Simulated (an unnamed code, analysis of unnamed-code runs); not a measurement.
# KAuF4 (I4/mcm): the host for defect calculations, part 3 of 3

Aim: the runs on the perfect crystal KAuF4 (I4/mcm) that a defect calculation needs first.

unnamed code; plane-wave PAW DFT, PBEsol; single point of the host's primitive cell on a dense mesh (the session's first sound run).

So far: The structure; Primitive cell on a dense mesh; Self-consistent run; Defect free supercell relaxed from its symmetric sites.

### Step 5. Defect free supercell relaxed from displaced atoms

This step: plane-wave PAW DFT, PBEsol; relaxation of the defect-free supercell from random displacements, a test of the host's stability (unnamed code).

File pristine.rattled/input.yaml:

```yaml
crystal:
  lattice:
    - [-6.0505001831, 6.0505001831, 11.3334568362]
    - [6.0505001831, -6.0505001831, 11.3334568362]
    - [6.0505001831, 6.0505001831, -11.3334568362]
  atoms:
    - { symbol: K, position: [0.375, 0.375, 0.0] }
    - { symbol: K, position: [0.125, 0.125, 0.0] }
    - { symbol: Au, position: [0.0, 0.25, 0.25] }
    - { symbol: Au, position: [0.25, 0.0, 0.25] }
    - { symbol: F, position: [0.4793416908, 0.2293416908, 0.0892347568] }
    - { symbol: F, position: [0.359893066, 0.109893066, 0.0892347568] }
    - { symbol: F, position: [0.0206583092, 0.2706583092, 0.4107652432] }
    - { symbol: F, position: [0.2706583092, 0.359893066, 0.25] }
    - { symbol: F, position: [0.140106934, 0.390106934, 0.4107652432] }
    - { symbol: F, position: [0.390106934, 0.4793416908, 0.25] }
    - { symbol: F, position: [0.2293416908, 0.140106934, 0.25] }
    - { symbol: F, position: [0.109893066, 0.0206583092, 0.25] }
    - { symbol: K, position: [0.375, 0.375, 0.5] }
    - { symbol: K, position: [0.125, 0.125, 0.5] }
    - { symbol: Au, position: [0.0, 0.25, 0.75] }
    - { symbol: Au, position: [0.25, 0.0, 0.75] }
    - { symbol: F, position: [0.4793416908, 0.2293416908, 0.5892347568] }
    - { symbol: F, position: [0.359893066, 0.109893066, 0.5892347568] }
    - { symbol: F, position: [0.0206583092, 0.2706583092, 0.9107652432] }
    - { symbol: F, position: [0.2706583092, 0.359893066, 0.75] }
    - { symbol: F, position: [0.140106934, 0.390106934, 0.9107652432] }
    - { symbol: F, position: [0.390106934, 0.4793416908, 0.75] }
    - { symbol: F, position: [0.2293416908, 0.140106934, 0.75] }
    - { symbol: F, position: [0.109893066, 0.0206583092, 0.75] }
    - { symbol: K, position: [0.375, 0.875, 0.0] }
    - { symbol: K, position: [0.125, 0.625, 0.0] }
    - { symbol: Au, position: [0.0, 0.75, 0.25] }
    - { symbol: Au, position: [0.25, 0.5, 0.25] }
    - { symbol: F, position: [0.4793416908, 0.7293416908, 0.0892347568] }
    - { symbol: F, position: [0.359893066, 0.609893066, 0.0892347568] }
[... 60 atom lines left out ...]
    - { symbol: F, position: [0.5206583092, 0.7706583092, 0.9107652432] }
    - { symbol: F, position: [0.7706583092, 0.859893066, 0.75] }
    - { symbol: F, position: [0.640106934, 0.890106934, 0.9107652432] }
    - { symbol: F, position: [0.890106934, 0.9793416908, 0.75] }
    - { symbol: F, position: [0.7293416908, 0.640106934, 0.75] }
    - { symbol: F, position: [0.609893066, 0.5206583092, 0.75] }
basis:
  ecutwfc: 420
  xc_grid: 2
hamiltonian:
  xc: pbesol
kpoints:
  mp_grid: { grid: [1, 1, 1] }
scf:
  occupations: { method: fermi_dirac, width: 0.01 }
  max_iter: 80
output:
  forces: true
relax:
  f_tol: 0.01
  max_steps: 120
  random_displacement: { amplitude: 0.08, seed: 57 }
checkpoint:
  write: "../pristine.rattled.run"
  compress: false
  write_wavefunctions: false
  write_every: 100000
```

Launch:

```
> dft run input.yaml --threads 4 --pin off --max-ram 15073MiB --backend cpu --events-out ev --progress --plain --runs-dir out
```

Numbers of over 12 decimals in the logs are rounded to 6 here.

Log:

```text
[...]
Crystal: 96 atoms, lattice volume = 1659.606 Å³
Basis set: ecut = 420 eV, 32397 PW (Γ), exchange–correlation on 192×192×192 points (8 copies of the dense FFT grid, shifted against one another)
Bands: 544, of which v1, the nominal top of the filled ones, is band 448 counted from 1 (447 counted from 0)
Symmetry: 1 space group operations
k-points: 1
[...]
SCF iter   1: F=—  HF=-283587.303747 eV  |F-HF|=—  |Δ(HF+E_count)|=         —  Δρ=1.13e-2  dr2=1.28e0  ethr=1.77e-3  ⟨swp⟩=7.0  Hψ=2083  notcnv=0  defer=22
[...]
SCF iter   8: F=-283586.974479 eV  HF=-283586.974478 eV  |F-HF|=1.35e-6  |Δ(HF+E_count)|=   7.59e-6  Δρ=1.29e-5  dr2=2.33e-6  ethr=2.79e-10  ⟨swp⟩=3.0  Hψ=1832  notcnv=0
SCF 1 converged in 8 iterations: F = -283586.974479 eV  dr2 = 2.33e-6
[...]
relax step   1: F+E_penalty+E_count = -283586.97447923 eV  Δ(F+E_penalty+E_count) = +0.000e0 eV  max|allowed force component| = 5.611e0 eV/Å  Δτ_max = 0.0000 Å  (8 SCF iters, dr2 threshold 2.50e-6 eV, accepted)
[... the SCF cycles and remarks between the steps are left out from here to the last step ...]
relax step   2: F+E_penalty+E_count = -283590.35896453 eV  Δ(F+E_penalty+E_count) = -3.384e0 eV  max|allowed force component| = 5.796e-1 eV/Å  Δτ_max = 0.1534 Å  (8 SCF iters, dr2 threshold 1.00e-4 eV, accepted)
relax step   3: F+E_penalty+E_count = -283590.62614069 eV  Δ(F+E_penalty+E_count) = -2.672e-1 eV  max|allowed force component| = 1.119e-2 eV/Å  Δτ_max = 0.0902 Å  (8 SCF iters, dr2 threshold 2.10e-5 eV, accepted)
relax step   4: F+E_penalty+E_count = -283590.62614474 eV  Δ(F+E_penalty+E_count) = -4.053e-6 eV  max|allowed force component| = 1.100e-2 eV/Å  Δτ_max = 0.0000 Å  (5 SCF iters, accepted)
SCF iter   1: F=—  HF=-283590.634188 eV  |F-HF|=—  |Δ(HF+E_count)|=         —  Δρ=3.46e-3  dr2=4.14e-2  ethr=7.05e-5  ⟨swp⟩=5.0  Hψ=1002  notcnv=0  defer=80
[...]
SCF iter   9: F=-283590.628822 eV  HF=-283590.628822 eV  |F-HF|=3.09e-9  |Δ(HF+E_count)|=   3.77e-8  Δρ=1.07e-6  dr2=2.22e-8  ethr=1.12e-11  ⟨swp⟩=3.0  Hψ=1429  notcnv=0
SCF 5 converged in 9 iterations: F = -283590.628822 eV  dr2 = 2.22e-8
relax step   5: F+E_penalty+E_count = -283590.62882215 eV  Δ(F+E_penalty+E_count) = -2.677e-3 eV  max|allowed force component| = 1.973e-3 eV/Å  Δτ_max = 0.0226 Å  (9 SCF iters, accepted)
SCF converged after 9 iterations
Free energy (F): -283590.628822 eV
[...]
Internal energy: -283590.628822 eV  (E = F + TS)
E sigma→0 (E₀):  -283590.628822 eV
Fermi energy:    3.840554 eV
[...]
--- Forces (eV/Å), atoms counted from 1 ---
  atom   1  K      0.00059668     0.00047362    -0.00049651
  atom   2  K      0.00005813     0.00038970     0.00075944
  atom   3  Au    -0.00090629    -0.00061463    -0.00052543
  atom   4  Au    -0.00008762     0.00038067    -0.00104973
  atom   5  F      0.00043917     0.00067847     0.00092499
  atom   6  F      0.00008121    -0.00025720     0.00012803
  atom   7  F     -0.00107824    -0.00127784    -0.00109156
  atom   8  F      0.00074548    -0.00035212    -0.00037638
  atom   9  F      0.00004738    -0.00010166    -0.00064842
  atom  10  F     -0.00028895    -0.00014185     0.00019674
  atom  11  F     -0.00047128    -0.00047383    -0.00049127
  atom  12  F     -0.00072346    -0.00022689     0.00012278
  atom  13  K     -0.00050148    -0.00014920    -0.00003930
  atom  14  K      0.00020335     0.00074448    -0.00026099
  atom  15  Au     0.00071317     0.00018787     0.00011614
  atom  16  Au    -0.00047032     0.00066121     0.00047342
  atom  17  F      0.00135569    -0.00005736    -0.00106907
  atom  18  F      0.00038591     0.00090687    -0.00035424
  atom  19  F      0.00034375     0.00072109     0.00045487
  atom  20  F      0.00031164    -0.00002017     0.00026399
  atom  21  F     -0.00025457    -0.00088687    -0.00037554
  atom  22  F     -0.00008847     0.00016776    -0.00015309
  atom  23  F     -0.00061802     0.00129978     0.00048949
  atom  24  F      0.00040839     0.00039675    -0.00028629
  atom  25  K     -0.00021295     0.00089710     0.00034262
  atom  26  K      0.00103378     0.00062315     0.00001337
  atom  27  Au     0.00003096    -0.00018778     0.00079480
  atom  28  Au     0.00113105     0.00005229     0.00077630
  atom  29  F     -0.00047996     0.00018059    -0.00004742
  atom  30  F     -0.00032733    -0.00017886    -0.00000196
  atom  31  F      0.00003585     0.00042690     0.00049374
  atom  32  F      0.00014085     0.00007449    -0.00068778
  atom  33  F     -0.00071315    -0.00110445     0.00063564
  atom  34  F      0.00001637    -0.00021946    -0.00093652
  atom  35  F     -0.00051790     0.00033880     0.00109010
  atom  36  F      0.00095376    -0.00089117     0.00079396
  atom  37  K      0.00012440     0.00063192    -0.00124032
  atom  38  K     -0.00027506     0.00034300     0.00025209
  atom  39  Au     0.00053741     0.00020222     0.00072111
  atom  40  Au    -0.00002546     0.00065305    -0.00019136
[...]
atom  85  K     -0.00088299    -0.00032984     0.00153716
  atom  86  K     -0.00023803    -0.00041287     0.00045212
  atom  87  Au    -0.00088710    -0.00090959    -0.00055476
  atom  88  Au     0.00031008    -0.00055999     0.00067304
  atom  89  F      0.00197326     0.00108793     0.00139453
  atom  90  F     -0.00013996    -0.00038685     0.00175870
  atom  91  F     -0.00064851    -0.00094867    -0.00115694
  atom  92  F     -0.00031316     0.00029471     0.00025656
  atom  93  F     -0.00079825    -0.00096583    -0.00091304
  atom  94  F     -0.00021154    -0.00077805     0.00080767
  atom  95  F     -0.00043063    -0.00075634    -0.00032229
  atom  96  F      0.00020322    -0.00069368     0.00001512
  max |Σ_I F_I| component: 1.04e-4 eV/Å
--- Relaxed structure (5 steps of the walk, 5 accepted, 0 SCFs on fresh bases) ---
  F+E_penalty+E_count = -283590.62882215 eV   max|allowed force component| = 1.973e-3 eV/Å
  atoms:
    - { symbol: K, position: [0.375156, 0.374999, -0.000362] }
    - { symbol: K, position: [0.125056, 0.124896, -0.000403] }
    - { symbol: Au, position: [0.000294, 0.250155, 0.249940] }
    - { symbol: Au, position: [0.250264, 0.000125, 0.249712] }
    - { symbol: F, position: [0.479232, 0.229151, 0.088653] }
    - { symbol: F, position: [0.359897, 0.109750, 0.088673] }
    - { symbol: F, position: [0.021496, 0.271340, 0.411312] }
    - { symbol: F, position: [0.271103, 0.359721, 0.249594] }
    - { symbol: F, position: [0.140342, 0.390214, 0.410260] }
    - { symbol: F, position: [0.390296, 0.479461, 0.249758] }
    - { symbol: F, position: [0.229491, 0.140248, 0.249717] }
    - { symbol: F, position: [0.110276, 0.020938, 0.249968] }
    - { symbol: K, position: [0.375281, 0.375165, 0.499794] }
    - { symbol: K, position: [0.125147, 0.125034, 0.499701] }
    - { symbol: Au, position: [0.000209, 0.249955, 0.749693] }
    - { symbol: Au, position: [0.250069, 8.939663973467349e-5, 0.749584] }
    - { symbol: F, position: [0.479376, 0.229070, 0.588441] }
    - { symbol: F, position: [0.359957, 0.109942, 0.588671] }
    - { symbol: F, position: [0.020796, 0.270494, 0.910351] }
    - { symbol: F, position: [0.270841, 0.359939, 0.749716] }
    - { symbol: F, position: [0.140325, 0.390126, 0.910722] }
    - { symbol: F, position: [0.390219, 0.479258, 0.749625] }
    - { symbol: F, position: [0.229041, 0.140294, 0.749668] }
    - { symbol: F, position: [0.109955, 0.020429, 0.749496] }
    - { symbol: K, position: [0.375090, 0.874906, -0.000557] }
    - { symbol: K, position: [0.125235, 0.624996, -0.000293] }
    - { symbol: Au, position: [0.000261, 0.750026, 0.249848] }
    - { symbol: Au, position: [0.250176, 0.499909, 0.249676] }
    - { symbol: F, position: [0.479304, 0.729250, 0.088766] }
    - { symbol: F, position: [0.360099, 0.609910, 0.088995] }
    - { symbol: F, position: [0.020565, 0.770474, 0.410290] }
    - { symbol: F, position: [0.271035, 0.859990, 0.249694] }
    - { symbol: F, position: [0.140407, 0.890210, 0.411073] }
    - { symbol: F, position: [0.390242, 0.979319, 0.249458] }
    - { symbol: F, position: [0.229256, 0.640110, 0.249781] }
    - { symbol: F, position: [0.110081, 0.520348, 0.249637] }
    - { symbol: K, position: [0.375162, 0.875103, 0.499623] }
    - { symbol: K, position: [0.125168, 0.625054, 0.499694] }
    - { symbol: Au, position: [5.650976144340175e-5, 0.749806, 0.749549] }
    - { symbol: Au, position: [0.250104, 0.500010, 0.749638] }
    - { symbol: F, position: [0.479622, 0.729732, 0.589236] }
    - { symbol: F, position: [0.360400, 0.610259, 0.589316] }
    - { symbol: F, position: [0.021408, 0.771290, 0.911174] }
    - { symbol: F, position: [0.271092, 0.859884, 0.749496] }
    - { symbol: F, position: [0.140124, 0.889777, 0.909596] }
    - { symbol: F, position: [0.390188, 0.979772, 0.749683] }
    - { symbol: F, position: [0.229397, 0.640089, 0.749578] }
    - { symbol: F, position: [0.109996, 0.520786, 0.749669] }
    - { symbol: K, position: [0.875157, 0.374904, -0.000407] }
    - { symbol: K, position: [0.625174, 0.125250, -0.000187] }
    - { symbol: Au, position: [0.500003, 0.249871, 0.249520] }
    - { symbol: Au, position: [0.750138, -0.000180, 0.249703] }
    - { symbol: F, position: [0.979084, 0.228952, 0.088555] }
    - { symbol: F, position: [0.860254, 0.110102, 0.089650] }
    - { symbol: F, position: [0.520787, 0.270585, 0.410383] }
    - { symbol: F, position: [0.771201, 0.359968, 0.249845] }
    - { symbol: F, position: [0.640125, 0.389983, 0.410374] }
    - { symbol: F, position: [0.890039, 0.479550, 0.249485] }
    - { symbol: F, position: [0.729516, 0.139902, 0.249667] }
    - { symbol: F, position: [0.609899, 0.020574, 0.249485] }
    - { symbol: K, position: [0.875093, 0.374865, 0.499611] }
    - { symbol: K, position: [0.625199, 0.124912, 0.499528] }
    - { symbol: Au, position: [0.500123, 0.249981, 0.749400] }
    - { symbol: Au, position: [0.750151, 4.7850323390814315e-5, 0.749769] }
[...]
- { symbol: K, position: [0.875442, 0.875140, 6.768482635602096e-5] }
    - { symbol: K, position: [0.625174, 0.624969, -0.000294] }
    - { symbol: Au, position: [0.500190, 0.750023, 0.249724] }
    - { symbol: Au, position: [0.750072, 0.500051, 0.249694] }
[...]
- { symbol: F, position: [0.640275, 0.890137, 0.410461] }
    - { symbol: F, position: [0.890386, 0.979029, 0.249911] }
    - { symbol: F, position: [0.728924, 0.640139, 0.249546] }
    - { symbol: F, position: [0.610108, 0.520538, 0.249901] }
    - { symbol: K, position: [0.875088, 0.874888, 0.499778] }
    - { symbol: K, position: [0.625152, 0.625050, 0.499912] }
    - { symbol: Au, position: [0.500483, 0.750390, 0.750111] }
    - { symbol: Au, position: [0.750320, 0.499979, 0.749822] }
    - { symbol: F, position: [0.978689, 0.728325, 0.587912] }
    - { symbol: F, position: [0.859984, 0.609838, 0.589486] }
    - { symbol: F, position: [0.521353, 0.771054, 0.910999] }
    - { symbol: F, position: [0.770634, 0.860083, 0.749972] }
    - { symbol: F, position: [0.640577, 0.890516, 0.910913] }
    - { symbol: F, position: [0.890303, 0.978933, 0.749744] }
    - { symbol: F, position: [0.729709, 0.640241, 0.750105] }
    - { symbol: F, position: [0.610206, 0.520685, 0.749813] }
```

Run time: 1.9 min. Hardware: 4 threads of Arm Neoverse V1, shared host; peak memory 2.6 GiB.

Step by step:

| step | energy less that of the first step (eV) | largest force component (eV/Å) |
| --- | --- | --- |
| 1 | 0.0000 | 5.6112 |
| 2 | -3.3845 | 0.5796 |
| 3 | -3.6517 | 0.0112 |
| 4 | -3.6517 | 0.0110 |
| 5 | -3.6543 | 0.0020 |

The atoms that moved most (Å, from the sites as typed, ahead of the random displacement, the mean shift of all atoms taken out):

```csv
atom,dx,dy,dz,length
F89,-0.007,-0.005,-0.009,0.013
F90,0.003,0.003,-0.008,0.009
F7,0.005,0.005,0.006,0.009
F45,-0.006,-0.004,0.004,0.009
F43,0.005,0.004,0.006,0.008
F83,0.003,-0.005,-0.005,0.007
F54,0.004,0.004,-0.004,0.007
F33,0.003,0.004,-0.004,0.007
```

The relaxation ends 38 meV an atom lower than the displaced start, with a largest force component of 0.0020 eV/Å.

### Step 6. Outcome

```json
{
  "supercell relaxed in its symmetry less the displaced and relaxed one": "0.000 eV",
  "energy an atom at the zone centre alone less that on the dense mesh": "0.000 eV"
}
```

In words: Step 5: The energy fell by 3.654 eV from the randomly displaced start; against the sites as typed, F89 ends farthest off, by 0.01 Å, once the mean shift is taken out. The displaced cell ends within 0.01 eV of the symmetric one relaxed in its symmetry, so no lower structure shows in this supercell. All at zero temperature.

[Logs are printed without paths, hosts, clocks, repeated set-up lines and the standing remarks that a program may print on its own settings, such as how far it seeks lower states.]

[Hosts, paths, dates, database ids (printed as entryN), source tags and the programs' standing remarks are cut or masked in the printed files.]

[Runs of the host that timed out are not shown.]

[For some hosts the program warned that the k-mesh of the response run may be too coarse for force constants and the static dielectric constant; such warnings are not always shown.]
